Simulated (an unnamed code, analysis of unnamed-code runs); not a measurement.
**Na2WO4 (Fd-3m):H_i (+1), local modes and isotope shifts**

Which modes are local to H_i in Na2WO4 (Fd-3m), and how do they shift with mass?

Method: plane-wave PAW DFT, PBEsol; finite-displacement force constants among the atoms nearest to a defect, the others at rest; PAW set soft_1, in the unnamed code.

## (1) Set-up

The cell holds 57 atoms: 16 Na, 8 W, 32 O and 1 H. Cell: a = 9.109 Å, b = 9.109 Å, c = 9.109 Å, α = 90.0°, β = 90.0°, γ = 90.0°. It derives from Na2WO4 (space group Fd-3m). Nearest the centre at fractional (0.443, 0.443, 0.443): O53 at 0.91 Å, W24 at 1.02 Å, H57 at 1.65 Å, O42 at 2.24 Å, O47 at 2.32 Å, O52 at 2.34 Å, O31 at 3.04 Å, Na1 at 3.07 Å. The cell carries charge +1.

The cell's shortest repeat is 9.1 Å.

## (2) Vibrational modes, charge +1

Forces under small displacements give the force constants. A mode that lives on the defect needs only the atoms around it, at up to six displacements each.

The 5 atoms nearest to the defect's light atom are displaced in turn, the others stay at rest.

The input, phon.qp1/input.yaml:

```yaml
crystal:
  lattice:
    - [9.10882359, 0.0, 0.0]
    - [0.0, 9.10882359, 0.0]
    - [0.0, 0.0, 9.10882359]
  atoms:
    - { symbol: Na, position: [0.12055227611, 0.37174513616, 0.37393894178] }
    - { symbol: Na, position: [0.12386855895, 0.87594549213, 0.87815158387] }
    - { symbol: Na, position: [0.62412711861, 0.37745191206, 0.88464703936] }
    - { symbol: Na, position: [0.62927983128, 0.87829311707, 0.3823182603] }
    - { symbol: Na, position: [0.37183588829, 0.11277117911, 0.37491931435] }
    - { symbol: Na, position: [0.37460468211, 0.6314098421, 0.87866714758] }
    - { symbol: Na, position: [0.87500669738, 0.1253771045, 0.87719155991] }
    - { symbol: Na, position: [0.88327852177, 0.62835512464, 0.38006373835] }
    - { symbol: Na, position: [0.34925694456, 0.37390863892, 0.09740278458] }
    - { symbol: Na, position: [0.3748882286, 0.87918320292, 0.6291001231] }
    - { symbol: Na, position: [0.88032320224, 0.37566922078, 0.63235880594] }
    - { symbol: Na, position: [0.8734645362, 0.87475343866, 0.12884016423] }
    - { symbol: Na, position: [0.12098628562, 0.1207583573, 0.12748861018] }
    - { symbol: Na, position: [0.12179936782, 0.62700644928, 0.62983464022] }
    - { symbol: Na, position: [0.62709662417, 0.12281208635, 0.63554774653] }
    - { symbol: Na, position: [0.62285332237, 0.63214829419, 0.12732176786] }
    - { symbol: W, position: [0.25142711918, 0.25247329527, 0.74510799477] }
    - { symbol: W, position: [0.25154157841, 0.74569387886, 0.25274328299] }
    - { symbol: W, position: [0.74730121018, 0.24862524139, 0.26085959258] }
    - { symbol: W, position: [0.75017691254, 0.75153820512, 0.75638713477] }
    - { symbol: W, position: [0.00155047159, 0.00018965861, 0.50349858592] }
    - { symbol: W, position: [-0.00598438789, 0.49955548139, 0.00424527569] }
    - { symbol: W, position: [0.49751549147, 0.0036413987, 0.00508700744] }
    - { symbol: W, position: [0.50916607525, 0.5058877598, 0.50724957014] }
    - { symbol: O, position: [0.36612218057, 0.1405383058, 0.63188045307] }
    - { symbol: O, position: [0.36447156287, 0.63144145904, 0.1394402082] }
    - { symbol: O, position: [0.85609026761, 0.14178980476, 0.13915381376] }
    - { symbol: O, position: [0.86323714926, 0.63847714008, 0.64285628434] }
    - { symbol: O, position: [0.14003595287, 0.36585519261, 0.63007307128] }
    - { symbol: O, position: [0.1372661112, 0.85965351284, 0.14137086435] }
    - { symbol: O, position: [0.61306310406, 0.3643649021, 0.16713746044] }
    - { symbol: O, position: [0.63575125756, 0.8634951805, 0.64306245707] }
    - { symbol: O, position: [0.13943361609, 0.14195613548, 0.86205228511] }
    - { symbol: O, position: [0.1412447783, 0.63049755025, 0.36706299664] }
    - { symbol: O, position: [0.64157871203, 0.13366231678, 0.37715621441] }
    - { symbol: O, position: [0.63586828909, 0.63762102709, 0.86838448342] }
    - { symbol: O, position: [0.36590140633, 0.36893749114, 0.85364240852] }
    - { symbol: O, position: [0.36646604263, 0.85669327826, 0.36639334583] }
    - { symbol: O, position: [0.86105349559, 0.36258708581, 0.37089822066] }
    - { symbol: O, position: [0.86301433401, 0.86528196185, 0.86967170427] }
    - { symbol: O, position: [0.38316383837, 0.11744293432, 0.11751459804] }
    - { symbol: O, position: [0.38650955734, 0.61108868777, 0.61354179308] }
    - { symbol: O, position: [0.88858411671, 0.1135473505, 0.61683976342] }
    - { symbol: O, position: [0.88084871232, 0.61178625373, 0.11869599996] }
    - { symbol: O, position: [0.104043475, 0.38329514628, 0.11768805063] }
    - { symbol: O, position: [0.11550539874, 0.88693993197, 0.61617444968] }
    - { symbol: O, position: [0.61833501923, 0.39448823689, 0.62152047506] }
    - { symbol: O, position: [0.6102502997, 0.89128032965, 0.11962549119] }
    - { symbol: O, position: [0.11379356693, 0.11358413747, 0.3889090624] }
    - { symbol: O, position: [0.11067136563, 0.61058873457, 0.89234044916] }
    - { symbol: O, position: [0.61117787886, 0.11833036331, 0.89373464846] }
    - { symbol: O, position: [0.62373166098, 0.62080013364, 0.40308664624] }
    - { symbol: O, position: [0.41545877996, 0.38491410507, 0.36695369712] }
    - { symbol: O, position: [0.38576529821, 0.89023628587, 0.89053406413] }
    - { symbol: O, position: [0.8801707412, 0.38671936731, 0.89132647851] }
    - { symbol: O, position: [0.88847021869, 0.88729737092, 0.38981098735] }
    - { symbol: H, position: [0.49634947814, 0.37293868312, 0.2844827129] }
  host:
    repeats: [1, 1, 1]
    atoms:
      - { symbol: Na, position: [0.125, 0.375, 0.375] }
      - { symbol: Na, position: [0.125, 0.875, 0.875] }
      # ... 54 more atoms of the perfect host
total_charge: 1
basis:
  ecutwfc: 420
  xc_grid: 2
hamiltonian:
  xc: pbesol
  pseudopotentials: { kind: paw, paw: { folder: soft_1 }, xc_functional: pbe }
kpoints:
  mp_grid: { grid: [1, 1, 1] }
scf:
  occupations: { method: fermi_dirac, width: 0.01 }
  max_iter: 60
output: {}
checkpoint:
  read: "../qp1.relax_smeared.run"
  write: "../phon.qp1.run"
  compress: false
  write_wavefunctions: false
  write_every: 100000
phonons:
  supercell: [1, 1, 1]
  displaced_sites: [8, 23, 30, 52, 56]
```

On the command line:

```bash
$ dft run input.yaml --threads 4 --pin off --max-ram 7536MiB --backend cpu --events-out ev --progress --plain --runs-dir out
```

Numbers of over 12 decimals in the logs are rounded to 6 here.

The program printed:

```text
[... repeated set-up lines and file paths are left out, and long positions are rounded to six places ...]
Engine: dft, aarch64-unknown-linux-gnu
Pseudopotentials: kind: paw
Pseudopotential: Na, paw, valence charge 9, recommended cutoff 420 eV (normal), soft_1/Na.paw
Pseudopotential: W, paw, valence charge 14, recommended cutoff 420 eV (normal), soft_1/W.paw
Pseudopotential: O, paw, valence charge 6, recommended cutoff 420 eV (normal), soft_1/O.paw
Pseudopotential: H, paw, valence charge 1, recommended cutoff 420 eV (normal), soft_1/H.paw
Functional definition: PBEsol
  exchange = pbesol_x
  correlation = pbesol_c
Crystal: 57 atoms, lattice volume = 755.765 Å³
Basis set: ecut = 420 eV, 14771 PW (Γ), exchange–correlation on 128×128×128 points (8 copies of the dense FFT grid, shifted against one another)
Bands: 281, of which v1, the nominal top of the filled ones, is band 224 counted from 1 (223 counted from 0)
Symmetry: 1 space group operations
k-points: 1
Non-local potential: Na, projectors of the file, l = 0: 3, l = 1: 2, l = 2: 1
Non-local potential: W, projectors of the file, l = 0: 3, l = 1: 2, l = 2: 2, l = 3: 1
Non-local potential: O, projectors of the file, l = 0: 2, l = 1: 2, l = 2: 1
Non-local potential: H, projectors of the file, l = 0: 2, l = 1: 1
PAW form: soft (Blöchl's): semilocal exchange-correlation on the pseudo side does not see the compensation charge
PAW frozen core: Na, regenerated for the run's functional, and the local potential with it (the file was generated under x = pbe(κ = 0.804, μ = 0.219515), c = pbe(β = 0.066725))
PAW frozen core: W, regenerated for the run's functional, and the local potential with it (the file was generated under x = pbe(κ = 0.804, μ = 0.219515), c = pbe(β = 0.066725))
PAW frozen core: O, regenerated for the run's functional, and the local potential with it (the file was generated under x = pbe(κ = 0.804, μ = 0.219515), c = pbe(β = 0.066725))
PAW one-centre angular grid: Na, 110 points (default); XC on 64 Gauss nodes
PAW one-centre angular grid: W, 590 points (default); XC on 64 Gauss nodes
PAW one-centre angular grid: O, 110 points (default); XC on 64 Gauss nodes
PAW one-centre angular grid: H, 110 points (default); XC on 64 Gauss nodes
Initial density: read from a saved state, or passed on in memory by an earlier SCF of this step, an earlier step, the calling program or the single point that the run made first
Initial wavefunctions: those read from a saved state, or passed on in memory by an earlier step or the calling program
Functional: x = pbesol(κ = 0.804, μ = 0.123457), c = pbesol(β = 0.046)
iter 1 solved again at ethr=2.17e-11 eV; its pass at ethr=3.10e-3 eV (dr2=9.70e-8 eV) is discarded
SCF iter   1: F=—  HF=-123683.568945 eV  |F-HF|=—  |Δ(HF+E_count)|=         —  Δρ=5.29e-6  dr2=9.86e-8  ethr=2.17e-11  ⟨swp⟩=1.0  Hψ=766  notcnv=0
preconditioner: auto → Resta (q_TF=auto, 2.501 Å⁻¹)  ε∞=3.4  [insulator: Δε(μ)=4.248 eV  Ē_g=16.365 eV  σ=0.010 eV  W_gap=1.00  n_scr=202 (ndim 8)  ℏωp=25.3 eV  f_vac=0.050  D(μ)=0.00/eV (n_scr^D=0)  ε∞_Penn≈3.4]
SCF iter   2: F=—  HF=-123683.568945 eV  |F-HF|=—  |Δ(HF+E_count)|=   9.75e-8  Δρ=2.74e-6  dr2=3.06e-8  ethr=2.17e-11  ⟨swp⟩=2.0  Hψ=493  notcnv=0
SCF iter   3: F=—  HF=-123683.568945 eV  |F-HF|=—  |Δ(HF+E_count)|=   5.06e-8  Δρ=1.63e-6  dr2=1.72e-8  ethr=6.84e-12  ⟨swp⟩=2.0  Hψ=452  notcnv=0
SCF iter   4: F=—  HF=-123683.568945 eV  |F-HF|=—  |Δ(HF+E_count)|=  4.51e-10  Δρ=3.57e-7  dr2=1.10e-9  ethr=3.84e-12  ⟨swp⟩=2.0  Hψ=404  notcnv=0
SCF iter   5: F=—  HF=-123683.568945 eV  |F-HF|=—  |Δ(HF+E_count)|=  5.82e-11  Δρ=1.32e-7  dr2=1.28e-10  ethr=1.00e-12  ⟨swp⟩=1.0  Hψ=281  notcnv=0
SCF iter   6: F=—  HF=-123683.568945 eV  |F-HF|=—  |Δ(HF+E_count)|=  4.37e-11  Δρ=1.20e-7  dr2=1.05e-10  ethr=1.00e-12  ⟨swp⟩=4.0  Hψ=821  notcnv=0
[...]
SCF 7 converged in 13 iterations: F = -123683.568926 eV  dr2 = 3.23e-12
[...]
SCF 8 converged in 10 iterations: F = -123683.568859 eV  dr2 = 6.00e-12
[...]
SCF 9 converged in 13 iterations: F = -123683.568898 eV  dr2 = 2.01e-12
[...]
SCF 10 converged in 11 iterations: F = -123683.568893 eV  dr2 = 1.25e-12
[...]
SCF 11 converged in 13 iterations: F = -123683.568919 eV  dr2 = 1.53e-12
[...]
SCF 12 converged in 11 iterations: F = -123683.568876 eV  dr2 = 1.11e-12
[...]
SCF 13 converged in 13 iterations: F = -123683.568854 eV  dr2 = 1.83e-12
[...]
SCF 14 converged in 11 iterations: F = -123683.568936 eV  dr2 = 9.52e-13
[...]
SCF 27 converged in 13 iterations: F = -123683.568887 eV  dr2 = 1.28e-12
[...]
SCF 28 converged in 10 iterations: F = -123683.568895 eV  dr2 = 4.51e-12
[...]
SCF 29 converged in 13 iterations: F = -123683.568905 eV  dr2 = 1.61e-12
[...]
SCF 30 converged in 11 iterations: F = -123683.568892 eV  dr2 = 1.91e-12
[...]
SCF 31 converged in 13 iterations: F = -123683.568919 eV  dr2 = 1.54e-12
SCF converged after 7 iterations
Free energy (F): -123683.568945 eV
Harris-Foulkes:  -123683.568945 eV  (|F-HF|=5.82e-11)
Internal energy: -123683.568945 eV  (E = F + TS)
E sigma→0 (E₀):  -123683.568945 eV
Fermi energy:    6.487199 eV
--- Per-component energies (eV) ---
  E_band       = -5850.674968
  E_kinetic    = 10528.490126
  E_local      = -42128.886668  (includes V_loc(G=0)·N_el)
  E_nonlocal   = 5972.110526
  E_hartree    = 14755.518756
  E_xc         = -4955.486993
  E_vxc        = -5480.208838  (∫ρ·V_xc dr)
  E_paw        = -77161.519583  (= ΣΔE_a)
  E_vpaw       = -4253.243865  (= ΣTr[D̂ρ^β])
  E_aug_tail   = 0.026197  (compensation charges beyond the density's cutoff)
  E_ewald      = -30697.600482
  E_core_change = 3.779176  (= ΣΔE_core)
  E_smearing   = -0.000000  (= −TS)
  E_closure    = 0.000000  (closes the sum)
  E_deformation_potential = 14.175261  (in the stress; not in F)
  Σ components = -123683.568945   (vs F -123683.568945, Δ=0.00e0)
--- Forces (eV/Å), atoms counted from 1 ---
  atom   1  Na    -0.00168853    -0.00074601    -0.00047990
  atom   2  Na     0.00036990    -0.00015437    -0.00018484
  [... 2 atoms left out ...]
  atom   5  Na     0.00020846     0.00044306    -0.00067587
  [... 18 atoms left out ...]
  atom  24  W      0.00282606     0.00386343     0.00357830
  [... 6 atoms left out ...]
  atom  31  O      0.00158851    -0.00190197    -0.00541806
  [... 2 atoms left out ...]
  atom  34  O      0.00142063    -0.00166524     0.00019490
  [... 7 atoms left out ...]
  atom  42  O     -0.00198527     0.00178019     0.00162586
  [... 4 atoms left out ...]
  atom  47  O     -0.00030498    -0.00056891    -0.00041297
  [... 4 atoms left out ...]
  atom  52  O     -0.00014267    -0.00112096     0.00131936
  atom  53  O     -0.00775307    -0.00526490     0.00426264
  [... 3 atoms left out ...]
  atom  57  H      0.00927691     0.00349295    -0.00452717
  max |Σ_I F_I| component: 9.66e-5 eV/Å
--- Band table (eV) ---
  k-point 0: bands = ["-69.2579", "-68.7698", "-68.4976", "-68.4727", [... 273 left out ...] "14.3351", "14.4004", "14.4156", "14.4363"]
--- Phonons: 30 displaced members + reference (amplitude 0.0025 Å, Σ member SCF iterations 361) ---
  symmetry images taken by strict's conditions (phonons.symmetry_images: auto; settled by no image being taken that strict refuses)
  force constants formed among 5 of 57 sites (Na 8, W 23, O 30, O 52, H 56); the other 52 at rest. The modes move the named sites alone.
  the frequencies, the zero-point energy and the sums are of the block with the acoustic sum rule laid on its rows. Row sums over every site: 1.5e-3 eV/Å² at the most
  transpose residual: 8.8e-5 eV/Å²
  largest component of a force at the reference: 9.3e-3 eV/Å on a named site, 3.8e-3 eV/Å on a site at rest
  frequencies among the named sites at Γ of the cell (cm⁻¹): 183.65 191.68 220.38 230.92 231.96 245.77 278.91 314.60 323.74 343.60 690.30 732.65 970.35 1314.22 2225.83
  unstable modes among the named sites: 0
  frequencies as built, with no sum rule (cm⁻¹): 183.67 191.68 220.37 230.92 231.94 245.76 278.90 314.60 323.74 343.60 690.30 732.65 970.35 1314.22 2225.83
  zero-point energy: 0.526843 eV/cell   skipped modes (ω ≤ 0): 0
  not written: the harmonic force-constant file, the file of eigenvectors (these modes' are written with the force constants), the density of states and the dispersion, which are of every site
```

The job ended after 2.9 min (4 threads of Arm Neoverse V2, shared host; peak memory 0.97 GiB; 11 min of CPU time).

Frequencies (cm⁻¹): 184, 192, 220, 231, 232, 246, 279, 315, 324, 344, 690, 733, 970, 1314, 2226.

The highest modes, neighbours within 0.3 cm⁻¹ together, with the atoms that hold the largest share of the mass-weighted motion:

```
mode (cm⁻¹)  modes  mostly on  share
       2226      1        H57   0.92
       1314      1        H57   0.97
        970      1        H57   0.91
        733      1        O31   0.79
        690      1        O53   0.74
        344      1  2 O atoms   0.62
        324      1        W24   0.82
        315      1        W24   0.67
        279      1        O31   0.91
        246      1        O53   0.54
        232      1        Na9   0.87
        231      1  2 O atoms   0.74
```

Displacements in the mode at 2226 cm⁻¹, the longest set to 1:

```
atom      x      y      z
 H57   0.63  -0.18  -0.75
 O53  -0.05   0.00   0.05
```

The same force constants with one atom's mass changed (harmonic; one of equivalent atoms and modes; a selection: the three modes with most weight on each atom were tried, and rows pass where the shift fits the atom's share). 0.113 u is the muon, whose zero-point motion makes the harmonic value poor.

```
atom  mass (u)  new mass (u)  mode (cm⁻¹)  with the new mass (cm⁻¹)  old over new
 H57     1.008         0.113         2226                      6405         0.348
 H57     1.008         0.113         1314                      3870         0.340
 H57     1.008         2.014         2226                      1637         1.359
 H57     1.008         2.014         1314                       948         1.386
 H57     1.008         2.014          970                       764         1.270
 H57     1.008         3.016         2226                      1390         1.602
 H57     1.008         3.016         1314                       806         1.630
 O31    15.999        17.999          733                       707         1.036
 O53    15.999        17.999          690                       659         1.048
 O31    15.999        17.999          315                       309         1.019
 O31    15.999        17.999          279                       265         1.052
 O53    15.999        17.999          246                       239         1.027
 O53    15.999        17.999          231                       225         1.028
```

## (3) Summary of results

| Item | Value |
| --- | --- |
| atoms displaced | 5 |
| highest modes | 2226, 1314, 970, 733 cm⁻¹ |
| highest mode lies on | H57, share 0.92 |

**Reading.** The highest mode among the displaced atoms lies at 2226 cm⁻¹, with a share of 0.92 on H57. More than 3 % above the host's highest zone-centre mode (925 cm⁻¹, from a linear-response run of the host's unit cell, which may be at another functional or a lower cutoff, so it is good to some per cent) lie 2226 cm⁻¹ (H57), 1314 cm⁻¹ (H57), 970 cm⁻¹ (H57). A mode above the host's spectrum can't spread into the crystal, and holding atoms can only lower the highest mode, so that one is local unless the host has higher modes off the zone centre. In the relaxed cell the nearest neighbours of H57 are O53 at 1.06 Å, O31 at 1.51 Å and Na9 at 2.17 Å. Deuterium moves the 2226 cm⁻¹ mode to 1637 cm⁻¹, a ratio of 1.359 against √2 = 1.414 for a hydrogen on a fixed wall. These values are harmonic: anharmonicity lowers a free stretch of hydrogen by some per cent, and for hydrogen in a short hydrogen bond or a bridge it is much larger. Limits: harmonic modes at zero temperature, the far atoms held, one cell of 57 atoms sampled at the zone centre, and PBEsol's own bond lengths, which move frequencies by a few per cent.

[Logs are printed without paths, hosts, clocks, repeated set-up lines and the standing remarks that a program may print on its own settings, such as how far it seeks lower states.]

[Hosts, paths, dates, database ids (printed as entryN), source tags and the programs' standing remarks are cut or masked in the printed files.]

[For some hosts the program warned that the k-mesh of the response run may be too coarse for force constants and the static dielectric constant; such warnings are not shown here.]
